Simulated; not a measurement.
# V_O (site 2) in NbInO4 (P2/c), charge +1

Wanted: the geometry of V_O (site 2) at charge +1 in NbInO4 (P2/c), and the states that it brings. We take a cell of 24 host atoms with 1 O taken out.

Main program and level: unnamed code; plane-wave PAW DFT, PBEsol; relaxation and single points of a defect supercell at fixed charge in a uniform background.

Most raw output is cut from this account.

## 1. The starting structure

The cell holds 23 atoms: 4 Nb, 4 In and 15 O. Cell: a = 7.749 Å, b = 7.007 Å, c = 7.557 Å, α = 64.2°, β = 55.5°, γ = 61.4°. It derives from NbInO4 (space group P2/c). Nearest the centre at fractional (0.130, 0.771, 0.489): Nb1 at 1.88 Å, In7 at 2.15 Å, In6 at 2.24 Å, O22 at 2.81 Å, O14 at 2.82 Å, O12 at 2.88 Å, O16 at 2.88 Å, O10 at 2.92 Å. The cell carries charge +1.

Known beforehand: the electronic dielectric constant, principal values (5.11, 5.33, 5.60), and the static one, principal values (17.26, 18.81, 26.69), from a response run on this crystal (DFPT, PBEsol) at that run's own cell.

The cell's shortest repeat is 7.0 Å.

Spin is on, and the cell's moment is fixed at 1 μB.

## 2. Relaxation, PBEsol

Each atom starts 0.05 Å or so off its site in a random direction. Forces are taken at one point at (¼, ¼, ¼). The cell holds 1 electron fewer than the neutral one, with a uniform background that keeps it neutral on the whole. The electron count is odd, so at least one spin is unpaired; this run locks the moment at 1 μB.

The input, qp1_M1.relax/input.yaml:

```yaml
crystal:
  lattice:
    - [-0.08358643, 5.79628441, 5.14261043]
    - [4.76602246, 0.0, 5.13678082]
    - [4.84960888, 5.79628441, -0.00582962]
  atoms:
    - { symbol: Nb, position: [0.28665504, 0.46334496, 0.53665504] }
    - { symbol: Nb, position: [0.78665504, 0.96334496, 0.03665504] }
    - { symbol: Nb, position: [0.21334496, 0.03665504, 0.96334496] }
    - { symbol: Nb, position: [0.71334496, 0.53665504, 0.46334496] }
    - { symbol: In, position: [0.28468188, 0.46531812, 0.03468188] }
    - { symbol: In, position: [0.78468188, 0.96531812, 0.53468188] }
    - { symbol: In, position: [0.21531812, 0.03468188, 0.46531812] }
    - { symbol: In, position: [0.71531812, 0.53468188, 0.96531812] }
    - { symbol: O, position: [0.26101039, 0.13982246, 0.1197283] }
    - { symbol: O, position: [0.76101039, 0.63982246, 0.6197283] }
    - { symbol: O, position: [0.3697283, 0.72943886, 0.01101039] }
    - { symbol: O, position: [0.8697283, 0.22943886, 0.51101039] }
    - { symbol: O, position: [0.23898961, 0.36017754, 0.3802717] }
    - { symbol: O, position: [0.73898961, 0.86017754, 0.8802717] }
    - { symbol: O, position: [0.6302717, 0.27056114, 0.98898961] }
    - { symbol: O, position: [0.06065518, 0.37698403, 0.83740656] }
    - { symbol: O, position: [0.56065518, 0.87698403, 0.33740656] }
    - { symbol: O, position: [0.08740656, 0.97495424, 0.81065518] }
    - { symbol: O, position: [0.58740656, 0.47495424, 0.31065518] }
    - { symbol: O, position: [0.43934482, 0.12301597, 0.66259344] }
    - { symbol: O, position: [0.93934482, 0.62301597, 0.16259344] }
    - { symbol: O, position: [0.41259344, 0.52504576, 0.68934482] }
    - { symbol: O, position: [0.91259344, 0.02504576, 0.18934482] }
  host:
    repeats: [1, 1, 1]
    atoms:
      - { symbol: Nb, position: [0.28665504, 0.46334496, 0.53665504] }
      - { symbol: Nb, position: [0.78665504, 0.96334496, 0.03665504] }
      # ... 22 more atoms of the perfect host
total_charge: 1
basis:
  ecutwfc: 420
  xc_grid: 2
hamiltonian:
  xc: pbesol
  pseudopotentials: { kind: paw, paw: { folder: soft_1 }, xc_functional: pbe }
kpoints:
  mp_grid: { grid: [1, 1, 1], shift: [0.25, 0.25, 0.25] }
magnetization:
  spin_polarized: true
  initial_magnetization: 1
  spin_locking: { lock_magnetization: hard }
scf:
  occupations: { method: fixed }
  max_iter: 100
output:
  forces: true
  charged_corrections:
    epsilon: [[5.36, 0.0, 0.09], [0.0, 5.11, 0.0], [0.09, 0.0, 5.57]]
    static_epsilon: [[21.05, 0.0, 3.55], [0.0, 17.26, 0.0], [3.55, 0.0, 24.45]]
    defect_position: [0.130272, 0.770561, 0.48899]
relax:
  f_tol: 0.02
  max_steps: 80
  random_displacement: { amplitude: 0.05, seed: 8895 }
checkpoint:
  write: "../qp1_M1.relax.run"
  compress: false
  write_wavefunctions: true
  write_every: 100000
```

Started as:

```console
dft run input.yaml --threads 4 --pin off --max-ram 15073MiB --backend cpu --events-out ev --progress --plain --runs-dir out
```

Run time: 35 s. Hardware: 4 threads of Arm Neoverse V1, shared host; peak memory 0.75 GiB; 2.2 min of CPU time.

Step by step:

| step | energy less that of the first step (eV) | largest force component (eV/Å) |
| --- | --- | --- |
| 1 | 0.0000 | 2.3318 |
| 2 | -0.6262 | 1.0897 |
| 3 | -0.8294 | 0.6506 |
| 4 | -0.9232 | 0.2819 |
| 5 | -0.9499 | 0.2172 |
| 6 | -0.9465 | 0.2984 |
| 7 | -0.9620 | 0.0550 |
| 8 | -0.9533 | 0.1763 |
| 9 | -0.9627 | 0.1034 |
| 10 | -0.9645 | 0.0171 |
| 11 | -0.9645 | 0.0171 |

Relaxation steps 6, 8 were tried and not accepted.

The atoms that moved most (Å, from the sites as typed, ahead of the random displacement, the mean shift of all atoms taken out):

| atom | dx | dy | dz | length |
| --- | --- | --- | --- | --- |
| Nb1 | -0.248 | 0.194 | -0.121 | 0.337 |
| O16 | 0.068 | 0.086 | 0.125 | 0.166 |
| O22 | 0.039 | -0.134 | 0.081 | 0.162 |
| O17 | 0.077 | 0.067 | 0.077 | 0.128 |
| O10 | -0.031 | 0.089 | 0.067 | 0.115 |
| O20 | -0.095 | -0.002 | -0.025 | 0.099 |
| Nb3 | 0.039 | 0.028 | -0.082 | 0.095 |
| Nb2 | 0.017 | -0.079 | -0.024 | 0.084 |

The relaxed structure:

```xyz
23
Lattice="-0.0836 5.7963 5.1426 4.7660 0.0000 5.1368 4.8496 5.7963 -0.0058" Properties=species:S:1:pos:R:3 pbc="T T T"
Nb    4.5347    4.9719    3.7189
Nb    4.7159    4.6999    8.9586
Nb    4.8631    6.8549    1.1864
Nb    4.7659    6.8512    6.4728
In    2.3363    1.7776    3.8388
In    7.0945    7.7203    9.0044
In    2.3595    3.9555    1.1997
In    7.1324    9.7558    6.4127
O     1.1966    2.2452    2.0478
O     5.9556    8.0980    7.2526
O     3.5313    2.2252    5.5964
O     3.5520    7.9820    5.5841
O     3.5648    3.5421    3.0552
O     8.2829    9.3567    8.1837
O     6.0289    9.3360    4.6275
O     5.9169    5.2973    2.3574
O     5.8418    5.2791    7.4520
O     8.6338    5.2087    5.4339
O     3.7734    5.1597    5.4801
O     3.6633    6.3910    2.8512
O     3.6619    6.3177    7.9889
O     5.8459    6.2591    4.8851
O     1.0036    6.3810    4.8182
```

The largest force component ends at 0.0171 eV/Å, within the tolerance of 0.02 eV/Å. The energy fell by 0.96 eV, counted from the randomly displaced start.

Neighbours of the ideal centre at the end:

| atom | distance (Å) |
| --- | --- |
| In7 | 2.063 |
| In6 | 2.160 |
| Nb1 | 2.231 |
| O22 | 2.689 |
| O14 | 2.821 |
| O10 | 2.826 |
| O16 | 2.841 |
| O19 | 2.881 |
| O9 | 2.892 |
| O12 | 2.914 |
| O13 | 2.926 |

## 3. Single point on the relaxed structure

Defect states can disperse in a cell of this size, so the energy is taken again at a 2×2×2 shifted mesh, on the relaxed structure. This run also reports how far each state near the gap is spread, and the spin density at the nuclei.

The sampling is now a 2×2×2 shifted mesh.

The input, qp1_M1.point/input.yaml:

```yaml
crystal:
  checkpoint: "../qp1_M1.relax.run"
  host: checkpoint
total_charge: 1
basis:
  ecutwfc: 420
  xc_grid: 2
hamiltonian:
  xc: pbesol
  pseudopotentials: { kind: paw, paw: { folder: soft_1 }, xc_functional: pbe }
kpoints:
  mp_grid: { grid: [2, 2, 2], shift: [0.5, 0.5, 0.5] }
magnetization:
  spin_polarized: true
  initial_magnetization: 1
  spin_locking: { lock_magnetization: hard }
scf:
  occupations: { method: fermi_dirac, width: 0.01 }
  max_iter: 100
output:
  forces: true
  eigenvalues: true
  charged_corrections:
    epsilon: [[5.36, 0.0, 0.09], [0.0, 5.11, 0.0], [0.09, 0.0, 5.57]]
    static_epsilon: [[21.05, 0.0, 3.55], [0.0, 17.26, 0.0], [3.55, 0.0, 24.45]]
    defect_position: [0.130272, 0.770561, 0.48899]
  eigenstates: { localisation: true }
  populations: true
  efg: {}
checkpoint:
  read: "../qp1_M1.relax.run"
  write: "../qp1_M1.point.run"
  compress: false
  write_wavefunctions: false
  write_every: 100000
```

It took 21 s on 4 threads; peak memory 1.1 GiB.

Under PBEsol at a 2×2×2 shifted mesh the largest force component on this structure is 0.56 eV/Å, so it isn't at rest in these settings.

States next to the filling edge at the first k-point, on the run's own zero (eigenstates.tsv). The participation number counts the atoms that a state is spread over, of 23; bands count from 0.

| spin | band | energy (eV) | occupation | participation | largest share on | share |
| --- | --- | --- | --- | --- | --- | --- |
| down | 90 | 7.907 | 1.00 | 11.9 | O22 | 0.16 |
| down | 91 | 8.007 | 1.00 | 14.1 | O21 | 0.11 |
| down | 92 | 8.101 | 1.00 | 13.0 | O22 | 0.15 |
| down | 93 | 8.173 | 1.00 | 12.5 | O21 | 0.14 |
| down | 94 | 8.228 | 1.00 | 12.3 | O17 | 0.17 |
| down | 95 | 8.320 | 1.00 | 9.5 | O18 | 0.21 |
| down | 96 | 11.098 | 0.00 | 10.0 | In7 | 0.24 |
| down | 97 | 12.065 | 0.00 | 9.8 | Nb1 | 0.23 |
| down | 98 | 12.246 | 0.00 | 6.4 | Nb1 | 0.34 |
| down | 99 | 12.399 | 0.00 | 8.8 | Nb3 | 0.23 |
| down | 100 | 12.570 | 0.00 | 9.9 | Nb4 | 0.20 |
| up | 91 | 7.986 | 1.00 | 13.9 | O21 | 0.11 |
| up | 92 | 8.069 | 1.00 | 13.2 | O22 | 0.14 |
| up | 93 | 8.144 | 1.00 | 12.0 | O21 | 0.16 |
| up | 94 | 8.195 | 1.00 | 12.6 | O17 | 0.17 |
| up | 95 | 8.297 | 1.00 | 9.4 | O18 | 0.20 |
| up | 96 | 10.488 | 1.00 | 9.6 | In7 | 0.24 |
| up | 97 | 11.976 | 0.00 | 9.3 | Nb1 | 0.25 |
| up | 98 | 12.207 | 0.00 | 7.0 | Nb1 | 0.32 |
| up | 99 | 12.352 | 0.00 | 8.6 | Nb3 | 0.22 |
| up | 100 | 12.490 | 0.00 | 11.5 | Nb4 | 0.18 |
| up | 101 | 12.597 | 0.00 | 7.2 | Nb3 | 0.32 |

Under PBEsol at the first k-point of a 2×2×2 shifted mesh, the highest filled state is spin up, spread over 10 of 23 atoms, and the lowest empty one, 0.61 eV above it, is spin down, spread over 10 of 23 atoms.

Löwdin populations of the atoms near the centre, and their excess over far atoms of the same element, which can also hold differences between inequivalent host sites (the log counts sites from 0):

| atom | distance from the centre (Å) | electrons | excess |
| --- | --- | --- | --- |
| In7 | 2.06 | 12.056 | 0.219 |
| In6 | 2.16 | 11.945 | 0.108 |
| Nb1 | 2.23 | 11.443 | 0.051 |
| O22 | 2.69 | 6.629 | 0.039 |
| O14 | 2.82 | 6.585 | -0.004 |
| O10 | 2.83 | 6.593 | 0.003 |
| O16 | 2.84 | 6.627 | 0.037 |
| O19 | 2.88 | 6.599 | 0.009 |

The largest moments in the atoms' spheres: O12 0.07, In7 0.06, O9 0.03, O17 0.03, O18 0.03, O22 0.02 μB.

Contact couplings A = (2/3) μ0 ge μB gN μN ρs / (2S h), for each element's most abundant magnetic isotope:

| atom | isotope | distance from the centre (Å) | contact spin density (e/Å³) | A (MHz) |
| --- | --- | --- | --- | --- |
| In7 | 115In | 2.06 | 25.3 | 3688.9 |
| In6 | 115In | 2.16 | 8.09 | 1181.8 |
| Nb1 | 93Nb | 2.23 | 0.587 | 95.5 |
| O12 | 17O | 2.91 | 0.883 | -79.3 |
| Nb4 | 93Nb | 3.96 | 0.390 | 63.5 |
| In5 | 115In | 4.19 | 0.401 | 58.5 |
| O9 | 17O | 2.89 | 0.451 | -40.5 |
| O18 | 17O | 3.17 | 0.441 | -39.6 |
| O23 | 17O | 3.02 | 0.280 | -25.1 |
| O17 | 17O | 3.30 | 0.275 | -24.7 |

## 4. Single point

The energy is taken again at a 2×2×2 shifted mesh, on the same structure.

qp1_M1.s4/input.yaml, as its differences from qp1_M1.point/input.yaml of step 3:

```diff
@@ -19,2 +19,3 @@
   max_iter: 100
+  eigensolver: { kind: davidson }
 output:
@@ -26,8 +27,4 @@
     defect_position: [0.130272, 0.770561, 0.48899]
-  eigenstates: { localisation: true }
-  populations: true
-  efg: {}
 checkpoint:
-  read: "../qp1_M1.relax.run"
-  write: "../qp1_M1.point.run"
+  write: "../qp1_M1.s4.run"
   compress: false
```

Run time: 28 s. Hardware: 4 threads; peak memory 1.1 GiB; 1.8 min of CPU time.

Under PBEsol at a 2×2×2 shifted mesh the largest force component on this structure is 0.56 eV/Å, so it isn't at rest in these settings. Filled and empty levels lie 0.20 eV apart.

The largest moments in the atoms' spheres: O12 0.07, In7 0.06, O9 0.03, O17 0.03, O18 0.03, O22 0.02 μB.

## 5. Single point

qp1_M1.s5/input.yaml, as its differences from qp1_M1.s4/input.yaml of step 4:

```diff
@@ -19,3 +19,3 @@
   max_iter: 100
-  eigensolver: { kind: davidson }
+  mixing: { algorithm: broyden }
 output:
@@ -28,3 +28,3 @@
 checkpoint:
-  write: "../qp1_M1.s4.run"
+  write: "../qp1_M1.s5.run"
   compress: false
```

Elapsed: 26 s, on 4 threads; peak memory 1.1 GiB.

Under PBEsol at a 2×2×2 shifted mesh the largest force component on this structure is 0.56 eV/Å, so it isn't at rest in these settings. Filled and empty levels lie 0.20 eV apart.

The largest moments in the atoms' spheres: O12 0.06, In7 0.06, O9 0.03, O17 0.03, O18 0.03, O22 0.02 μB.

## 6. A series in threads

qp1_M1.s0/input.yaml, as its differences from qp1_M1.s5/input.yaml of step 5:

```diff
@@ -19,3 +19,2 @@
   max_iter: 100
-  mixing: { algorithm: broyden }
 output:
@@ -28,3 +27,3 @@
 checkpoint:
-  write: "../qp1_M1.s5.run"
+  write: "../qp1_M1.s0.run"
   compress: false
```

Single points on the same structure, on Arm Neoverse V1, shared host:

| setting | threads | energy less the last (eV) | largest force (eV/Å) | SCF cycles | time | peak memory (GiB) |
| --- | --- | --- | --- | --- | --- | --- |
| 1 | 1 | 0.0000 | 0.562 | 12 | 79 s | 0.79 |
| 2 | 2 | 0.0000 | 0.562 | 12 | 40 s | 0.81 |
| 4 | 4 | 0.0000 | 0.562 | 12 | 21 s | 1.0 |
| 8 | 4 | 0.0000 | 0.562 | 12 | 21 s | 1.0 |

From the caveats of place-levels on the PBEsol run of this state at a 2×2×2 shifted mesh, each cut to its opening words:

- charge +1 (1 μB): it parts from the run at its places by a charge that spreads by about 1.2 Å along one vector (1.1 Å or more is wide), by its potential at epsilon [[5.36, 0, [...]
- charge +1 (1 μB): its alignment with the host at atomic sites is doubtful: the cell is too small to show whether the defect's potential has decayed: take a larger one
- charge +1 (1 μB): the host's ions (past the first shell or, of a walk that freed a part, those that it held) aren't shown at rest: they stand up to 0.135 Å off their sites, 1.35 [...]

## 7. Outcome

| Item | Value |
| --- | --- |
| charge | +1 |
| total moment | 1.00 μB, locked in the input |
| energy gained in the first finished relaxation of this state as set up | 0.96 eV, from the randomly displaced start |
| largest displacement from the ideal sites | 0.34 Å |
| atoms nearest to the centre | In 2.06, In 2.16, Nb 2.23, O 2.69, O 2.82, O 2.83, O 2.84, O 2.88 Å |
| highest filled state at the first k-point | spin up, spread over 10 of 23 atoms |
| lowest empty state at the first k-point | 0.61 eV above it, spin down, spread over 10 of 23 atoms |

At charge +1 the cell relaxes by 0.96 eV from its start (a figure that depends in part on that start) in its first finished relaxation; after the last one (PBEsol) atoms stand up to 0.34 Å from the ideal sites; at the first k-point the highest filled state is spread over 10 of 23 atoms and the lowest empty one lies 0.61 eV above it. place-levels (PBEsol) holds charge +1 at 1 μB, and puts (+1/0) at 1.91 eV above the valence top, with a gap of 3.14 eV. The energy fell by 0.965 eV from the randomly displaced start; against the sites as typed, Nb1 ends farthest off, by 0.34 Å, once the mean shift is taken out. Under PBEsol at a 2×2×2 shifted mesh the largest force component on this structure is 0.56 eV/Å, so it isn't at rest in these settings. Against a neutral run at the same places, place-levels reads the difference in charge as wide (1.25 Å where it is widest against the cell, wide from 1.05 Å); the carrier so read can be that of either run. Under PBEsol the spin or a carrier reads as spread out; as far as it is, those hyperfine couplings shrink as the cell grows and aren't those of a centre alone. Keep in mind: the images are only 7.0 Å apart; PBEsol makes the gap too small and tends to spread out bound carriers; spin–orbit coupling, which can matter with heavy atoms, is left out; force components of up to 0.56 eV/Å remain in a run at the final settings.

[Logs are printed without paths, hosts, clocks, repeated set-up lines and the standing remarks that a program may print on its own settings, such as how far it seeks lower states.]

[Hosts, paths, dates, database ids (printed as entryN), source tags and the programs' standing remarks are cut or masked in the printed files.]

[A defect's name tells the site on which it was built; relaxed atoms can leave that site.]

[For some hosts the program warned that the k-mesh of the response run may be too coarse for force constants and the static dielectric constant; such warnings are not shown here.]
